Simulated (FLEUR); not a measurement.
## ErZn: parallel and opposed starts

Does ErZn prefer parallel or opposed moments?

Method: PBE with U = 8.2 eV, J = 0.7 eV on Er f; all-electron FLAPW, Dirac cores, scalar-relativistic bands, in FLEUR MaX-R8.1.

### 1. Set-up

The structure is cubic, space group Pm-3m (No. 221). The conventional cell has a = 3.508 Å, b = 3.508 Å, c = 3.508 Å, α = 90.00°, β = 90.00°, γ = 90.00°. Nearest to Er lie 8 Zn at 3.04 Å. Nearest to Zn lie 8 Er at 3.04 Å. Farther neighbours are not listed.

Coordinates:

```xyz
2
Lattice="3.5079 0.0000 0.0000 0.0000 3.5079 0.0000 0.0000 0.0000 3.5079" Properties=species:S:1:pos:R:3 pbc="T T T"
Er    0.0000    0.0000    0.0000
Zn    1.7539    1.7539    1.7539
```

The cell comes from a database of computed structures and need not be the stable phase.

### 2. Start 1: ferro +

The parallel start comes first: it shows whether parallel moments hold. The U counters the self-interaction that shrinks the moments of a localised shell.

The file n_mmp_mat seeds the f occupations with whole cubic orbitals by Hund's first rule, so that the U acts from the first pass. inpgen writes inp.xml from crystal.txt; cutoffs, mixing, functional, smearing and local orbitals are then set in the file. The k list default-1 (kpts.xml, not shown) is a Γ-centred 6×6×6 mesh; where the ranks do not divide the number of points, some are split in two of half the weight.

inp.xml reads:

```
<?xml version="1.0" encoding="UTF-8" standalone="no"?>
<fleurInput fleurInputVersion="0.39">
   <comment>
      ErZn
   </comment>
   <calculationSetup>
      <cutoffs Kmax="3.6" Gmax="10.8" GmaxXC="10.8" numbands="0"/>
      <scfLoop itmax="130" minDistance="0.0001" maxIterBroyd="15" imix="Anderson" alpha="0.05" precondParam="0.0" spinf="2.0" sdNocoIR="T"/>
      <coreElectrons ctail="T" frcor="F" kcrel="0" coretail_lmax="0"/>
      <xcFunctional name="pbe" relativisticCorrections="F"/>
      <magnetism jspins="2"/>
      <soc l_soc="F" theta="0.0" phi="0.0" spav="F"/>
      <expertModes spex="0" secvar="F"/>
      <geometryOptimization l_f="F" forcealpha="1.0" forcemix="BFGS" epsdisp="0.00001" epsforce="0.00001"/>
      <ldaU l_linMix="F" mixParam="0.05" spinf="1.0"/>
   </calculationSetup>
   <cell>
      <bzIntegration valenceElectrons="34.0" mode="hist" fermiSmearingEnergy="0.00183747">
         <kPointListSelection listName="default-1"/>
         <xi:include xmlns:xi="http://www.w3.org/2001/XInclude" href="kpts.xml"> </xi:include>
      </bzIntegration>
      <xi:include xmlns:xi="http://www.w3.org/2001/XInclude" href="sym.xml"> </xi:include>
      <bulkLattice scale="1.0">
         <bravaisMatrix>
            <row-1>    6.6289670977444501     0.0000000000000000     0.0000000000000000</row-1>
            <row-2>    0.0000000000000000     6.6289670977444501     0.0000000000000000</row-2>
            <row-3>    0.0000000000000000     0.0000000000000000     6.6289670977444501</row-3>
         </bravaisMatrix>
      </bulkLattice>
   </cell>
   <atomSpecies>
      <species name="Erbium (Er3.000" element="Er" atomicNumber="68">
         <mtSphere radius="2.8" gridPoints="925" logIncrement="0.014"/>
         <atomicCutoffs lmax="10" lnonsphr="8"/>
         <electronConfig flipSpins="F">
            <coreConfig>(1s1/2) (2s1/2) (2p1/2) (2p3/2) (3s1/2) (3p1/2) (3p3/2) (4s1/2) (3d3/2) (3d5/2) (4p1/2) (4p3/2) (4d3/2) (4d5/2)</coreConfig>
            <valenceConfig>(5s1/2) (5p1/2) (5p3/2) (6s1/2) (4f5/2) (4f7/2)</valenceConfig>
            <stateOccupation state="(4f5/2)" spinUp="3.0" spinDown="2.1428571428571"/>
            <stateOccupation state="(4f7/2)" spinUp="4.0" spinDown="2.8571428571429"/>
         </electronConfig>
         <energyParameters s="6" p="6" d="5" f="4"/>
         <ldaU l="3" U="8.2" J="0.7" l_amf="F"/>
         <lo type="SCLO" l="0" n="5" eDeriv="0"/>
         <lo type="SCLO" l="1" n="5" eDeriv="0"/>
      </species>
      <species name="Zinc (Zn)" element="Zn" atomicNumber="30">
         <mtSphere radius="2.8" gridPoints="925" logIncrement="0.014"/>
         <atomicCutoffs lmax="10" lnonsphr="8"/>
         <electronConfig flipSpins="F">
            <coreConfig>(1s1/2) (2s1/2) (2p1/2) (2p3/2) (3s1/2) (3p1/2) (3p3/2)</coreConfig>
            <valenceConfig>(4s1/2) (3d3/2) (3d5/2)</valenceConfig>
         </electronConfig>
         <energyParameters s="4" p="4" d="3" f="4"/>
      </species>
   </atomSpecies>
   <atomGroups>
      <atomGroup species="Erbium (Er3.000">
         <relPos label="                   1">.0000000000 .0000000000 .0000000000</relPos>
         <force calculate="T" relaxXYZ="TTT"/>
      </atomGroup>
      <atomGroup species="Zinc (Zn)">
         <relPos label="                   2">1.000/2.000 1.000/2.000 1.000/2.000</relPos>
         <force calculate="T" relaxXYZ="TTT"/>
      </atomGroup>
   </atomGroups>
   <output dos="F" band="F" slice="F">
      <bandDOS minEnergy="-.5*Htr" maxEnergy="0.5*Htr" sigma="0.015" storeEVData="T"/>
      <plotting iplot="0" polar="F">
         <plot TwoD="T" vec1="  1.0  0.0  0.0" vec2="  0.0  1.0  0.0" vec3="  0.0  0.0  1.0" zero="  0.0  0.0  0.0" file="plot"/>
      </plotting>
      <moessbauerParams electricFieldGradient="F" isomerShift="F" coreHyperfine="F" valenceHyperfine="F"/>
   </output>
</fleurInput>
```

crystal.txt reads:

```
ErZn
&input film=F cartesian=F /
3.50789832000  0.00000000000  0.00000000000
0.00000000000  3.50789832000  0.00000000000
0.00000000000  0.00000000000  3.50789832000
1.8897261246
1.0 1.0 1.0

2
68 0.00000000000  0.00000000000  0.00000000000 : 3.000
30 0.50000000000  0.50000000000  0.50000000000

&kpt div1=6 div2=6 div3=6 gamma=T /
```

Command:

```sh
$ OMP_NUM_THREADS=1 inpgen -f crystal.txt > inpgen.log  # inp.xml is then edited as shown
$ OMP_NUM_THREADS=1 mpirun -n 4 fleur_MPI > fleur.log
```

Output:

```text
Welcome to FLEUR        (www.flapw.de)
      MaX-Release 8.1          (www.max-centre.eu)

 ========== k-point set info ==========
 Selected k-point list: default-1
 k-point list type: mesh
 6 x 6 x 6
 Number of k points: 20

 ------------Calculation Setup---------------------------
 Number of MPI-tasks      :            4
 Number of PE/node        :            4
 Number of OMP-threads    :            1
 k-points in parallel     :            4
 pe's per k-point         :            1
 No of k-point loops      :            5
 Eigenvalue solver        :       lapack
 Number of basis functions:          263
 Approximate size of matrices (H+S) per k-point:         0.001 GB
 --------------------------------------------------------
 Iteration:     1   Distance:      53.10684948 me/bohr^3
 Iteration:     2   Distance:      49.67959849 me/bohr^3
 Iteration:     3   Distance:      40.44550902 me/bohr^3
 Iteration:     4   Distance:     118.45173946 me/bohr^3
 Iteration:     5   Distance:      96.45100884 me/bohr^3
 Iteration:     6   Distance:      44.94266886 me/bohr^3
 Iteration:     7   Distance:      10.41142178 me/bohr^3
 Iteration:     8   Distance:       9.21042517 me/bohr^3
 Iteration:     9   Distance:       7.28092955 me/bohr^3
 Iteration:    10   Distance:       5.02445462 me/bohr^3
 Iteration:    11   Distance:       2.75754077 me/bohr^3
 Iteration:    12   Distance:       2.45422756 me/bohr^3
 Iteration:    13   Distance:       0.34905191 me/bohr^3
 Invalid elements in DFT+U matrix after mixing:
 Reset of history
 Iteration:    14   Distance:       0.34377943 me/bohr^3
 Iteration:    15   Distance:       0.47017196 me/bohr^3
 Iteration:    16   Distance:       0.45485631 me/bohr^3
 Iteration:    17   Distance:       0.32386891 me/bohr^3
 Iteration:    18   Distance:       0.05561464 me/bohr^3
 Iteration:    19   Distance:       0.03868090 me/bohr^3
 Iteration:    20   Distance:       0.01687327 me/bohr^3
 Iteration:    21   Distance:       0.00637809 me/bohr^3
 Iteration:    22   Distance:       0.00201661 me/bohr^3
 Iteration:    23   Distance:       0.00213615 me/bohr^3
 Iteration:    24   Distance:       0.00113409 me/bohr^3
 Iteration:    25   Distance:       0.00015890 me/bohr^3
 Iteration:    26   Distance:       0.00004473 me/bohr^3

 ********************************************************************
 Run finished successfully
 Stop message:
   all done
 ********************************************************************

--- out.xml (last complete iteration) ---
<iteration numberForCurrentRun="   26" overallNumber="   26">
         [... left out ...]
         <bandgap value="0.0043068482" units="eV"/>
         <sumValenceSingleParticleEnergies value="-5.8410670510" units="Htr"/>
         <FermiEnergy value="0.2883986034" units="Htr"/>
         <valenceDensity>
            <mtCharges spin="1">
               <mtCharge atomType="1" total="11.7036466" s="1.1357848" p="3.0493073" d="0.5318712" f="6.9849278"/>
               <mtCharge atomType="2" total="5.9179037" s="0.5050872" p="0.4449313" d="4.9572329" f="0.0073455"/>
            </mtCharges>
            <mtCharges spin="2">
               <mtCharge atomType="1" total="8.4748025" s="1.1268910" p="3.0229968" d="0.3286407" f="3.9946056"/>
               <mtCharge atomType="2" total="5.8810383" s="0.5165498" p="0.4178466" d="4.9393446" f="0.0047899"/>
            </mtCharges>
            <spinDependentCharge spin="1" total="18.7174816" interstitial="1.0959314" mtSpheres="17.6215503"/>
            <spinDependentCharge spin="2" total="15.2825184" interstitial="0.9266775" mtSpheres="14.3558408"/>
            <totalCharge value="34.0000000000"/>
         </valenceDensity>
         [... left out ...]
         <allElectronCharges>
            <spinDependentCharge spin="1" total="50.7174816" interstitial="1.0960420" mtSpheres="49.6214397"/>
            <spinDependentCharge spin="2" total="47.2825184" interstitial="0.9267884" mtSpheres="46.3557299"/>
            <totalCharge value="97.9999999823"/>
         </allElectronCharges>
         <magneticMomentsInMTSpheres units="muBohr">
            <globalMagMoment atomType="1" vec="0.00000   0.00000   3.22884"/>
            <localMagMoment atomType="1" vec="0.00000   0.00000   3.22884"/>
            <globalMagMoment atomType="2" vec="0.00000   0.00000   0.03687"/>
            <localMagMoment atomType="2" vec="0.00000   0.00000   0.03687"/>
         </magneticMomentsInMTSpheres>
         <moessbauerParams unitsHFF="kG" unitsIS="e/bohr^3" unitsEFG="Htr/bohr^2">
         </moessbauerParams>
         <totalEnergy value="   -14895.8525792779" units="Htr">
            <sumOfEigenvalues value="    -9063.9682753026">
               <coreElectrons value="-9058.1272082516"/>
               <valenceElectrons value="-5.8410670510"/>
            </sumOfEigenvalues>
            <densityCoulombPotentialIntegral value="-24894.7111408588"/>
            <densityEffectivePotentialIntegral value="-25352.9996116784"/>
            <chargeDenXCDenIntegral value="-350.8948488864"/>
            <FockExchangeEnergyValence value="0.0000000000"/>
            <FockExchangeEnergyCore value="0.0000000000"/>
            <atomTypeDependentContributions atomType="1">
               <electronNucleiInteractionDifferentMTs value="16185.3878682999"/>
               <MadelungTerm value="-30.2182945779"/>
            </atomTypeDependentContributions>
            <atomTypeDependentContributions atomType="2">
               <electronNucleiInteractionDifferentMTs value="2166.5794734419"/>
               <MadelungTerm value="-5.9516601174"/>
            </atomTypeDependentContributions>
            <dftUCorrection value="-1.5038000992"/>
            <tkbTimesEntropy value="0.0005106116"/>
            <freeEnergy value="-14895.8530898895"/>
            <extrapolationTo0K value="-14895.8528345837"/>
         </totalEnergy>
         <ldaUDensityMatrix>
            <densityMatrixFor spin="1" atomType="1" uIndex="1" l="3" U="8.20000000" J="0.70000000">
               (+0.99787,+0.00000) (+0.00000,+0.00000) (+0.00000,+0.00000) (+0.00000,+0.00000) (-0.00033,+0.00000) (+0.00000,+0.00000) (+0.00000,+0.00000)
               (+0.00000,+0.00000) (+0.99774,+0.00000) (+0.00000,+0.00000) (+0.00000,+0.00000) (+0.00000,+0.00000) (+0.00056,+0.00000) (+0.00000,+0.00000)
               (+0.00000,+0.00000) (+0.00000,+0.00000) (+0.99804,+0.00000) (+0.00000,+0.00000) (+0.00000,+0.00000) (+0.00000,+0.00000) (-0.00033,+0.00000)
               (+0.00000,+0.00000) (+0.00000,+0.00000) (+0.00000,+0.00000) (+0.99762,+0.00000) (+0.00000,+0.00000) (+0.00000,+0.00000) (+0.00000,+0.00000)
               (-0.00033,+0.00000) (+0.00000,+0.00000) (+0.00000,+0.00000) (+0.00000,+0.00000) (+0.99804,+0.00000) (+0.00000,+0.00000) (+0.00000,+0.00000)
               (+0.00000,+0.00000) (+0.00056,+0.00000) (+0.00000,+0.00000) (+0.00000,+0.00000) (+0.00000,+0.00000) (+0.99774,+0.00000) (+0.00000,+0.00000)
               (+0.00000,+0.00000) (+0.00000,+0.00000) (-0.00033,+0.00000) (+0.00000,+0.00000) (+0.00000,+0.00000) (+0.00000,+0.00000) (+0.99787,+0.00000)
            </densityMatrixFor>
            <densityMatrixFor spin="2" atomType="1" uIndex="1" l="3" U="8.20000000" J="0.70000000">
               (+0.37562,+0.00000) (+0.00000,+0.00000) (+0.00000,+0.00000) (+0.00000,+0.00000) (-0.48170,+0.00000) (+0.00000,+0.00000) (+0.00000,+0.00000)
               (+0.00000,+0.00000) (+0.99607,+0.00000) (+0.00000,+0.00000) (+0.00000,+0.00000) (+0.00000,+0.00000) (+0.00142,+0.00000) (+0.00000,+0.00000)
               (+0.00000,+0.00000) (+0.00000,+0.00000) (+0.62437,+0.00000) (+0.00000,+0.00000) (+0.00000,+0.00000) (+0.00000,+0.00000) (-0.48170,+0.00000)
               (+0.00000,+0.00000) (+0.00000,+0.00000) (+0.00000,+0.00000) (+0.00250,+0.00000) (+0.00000,+0.00000) (+0.00000,+0.00000) (+0.00000,+0.00000)
               (-0.48170,+0.00000) (+0.00000,+0.00000) (+0.00000,+0.00000) (+0.00000,+0.00000) (+0.62437,+0.00000) (+0.00000,+0.00000) (+0.00000,+0.00000)
               (+0.00000,+0.00000) (+0.00142,+0.00000) (+0.00000,+0.00000) (+0.00000,+0.00000) (+0.00000,+0.00000) (+0.99607,+0.00000) (+0.00000,+0.00000)
               (+0.00000,+0.00000) (+0.00000,+0.00000) (-0.48170,+0.00000) (+0.00000,+0.00000) (+0.00000,+0.00000) (+0.00000,+0.00000) (+0.37562,+0.00000)
            </densityMatrixFor>
         </ldaUDensityMatrix>
         <ldaUDensityMatrixConvergence>
            <distance spin="1" distance="0.000000"/>
            <distance spin="2" distance="0.000001"/>
         </ldaUDensityMatrixConvergence>
         <densityConvergence units="me/bohr^3">
            <chargeDensity spin="1" distance="0.0000343436"/>
            <chargeDensity spin="2" distance="0.0000246452"/>
            <overallChargeDensity distance="0.0000447313"/>
            <spinDensity distance="0.0000396592"/>
         </densityConvergence>
      </iteration>
```

Run time: 19 s. Hardware: 4 MPI ranks of Intel Xeon Platinum 8375C at 2.90GHz (Ice Lake), shared host; peak memory 0.29 GiB.

This step gave:

```
free energy                                                       : -405336.8119 eV
program's band gap on this mesh (in a metal only a level spacing) : 0.004307 eV
magnetization                                                     : 3.435 μB
final state                                                       : ferromagnetic
largest moment                                                    : 3.229 μB
```

After 26 cycles the largest moment stands at 3.23 μB.

[end of part 1 of 3]

[Logs and program files are shortened in this print: banners, set-up blocks, solver, clock and traceback lines can be left out without a mark of their own.]

[Logs are printed without paths, hosts, clocks, repeated set-up lines and the standing remarks that a program may print on its own settings, such as how far it seeks lower states.]

[Hosts, paths, dates, database ids (printed as entryN), source tags and the programs' standing remarks are cut or masked in the printed files.]

[Where a cell is said to come from a database of computed structures, the database is the Materials Project.]
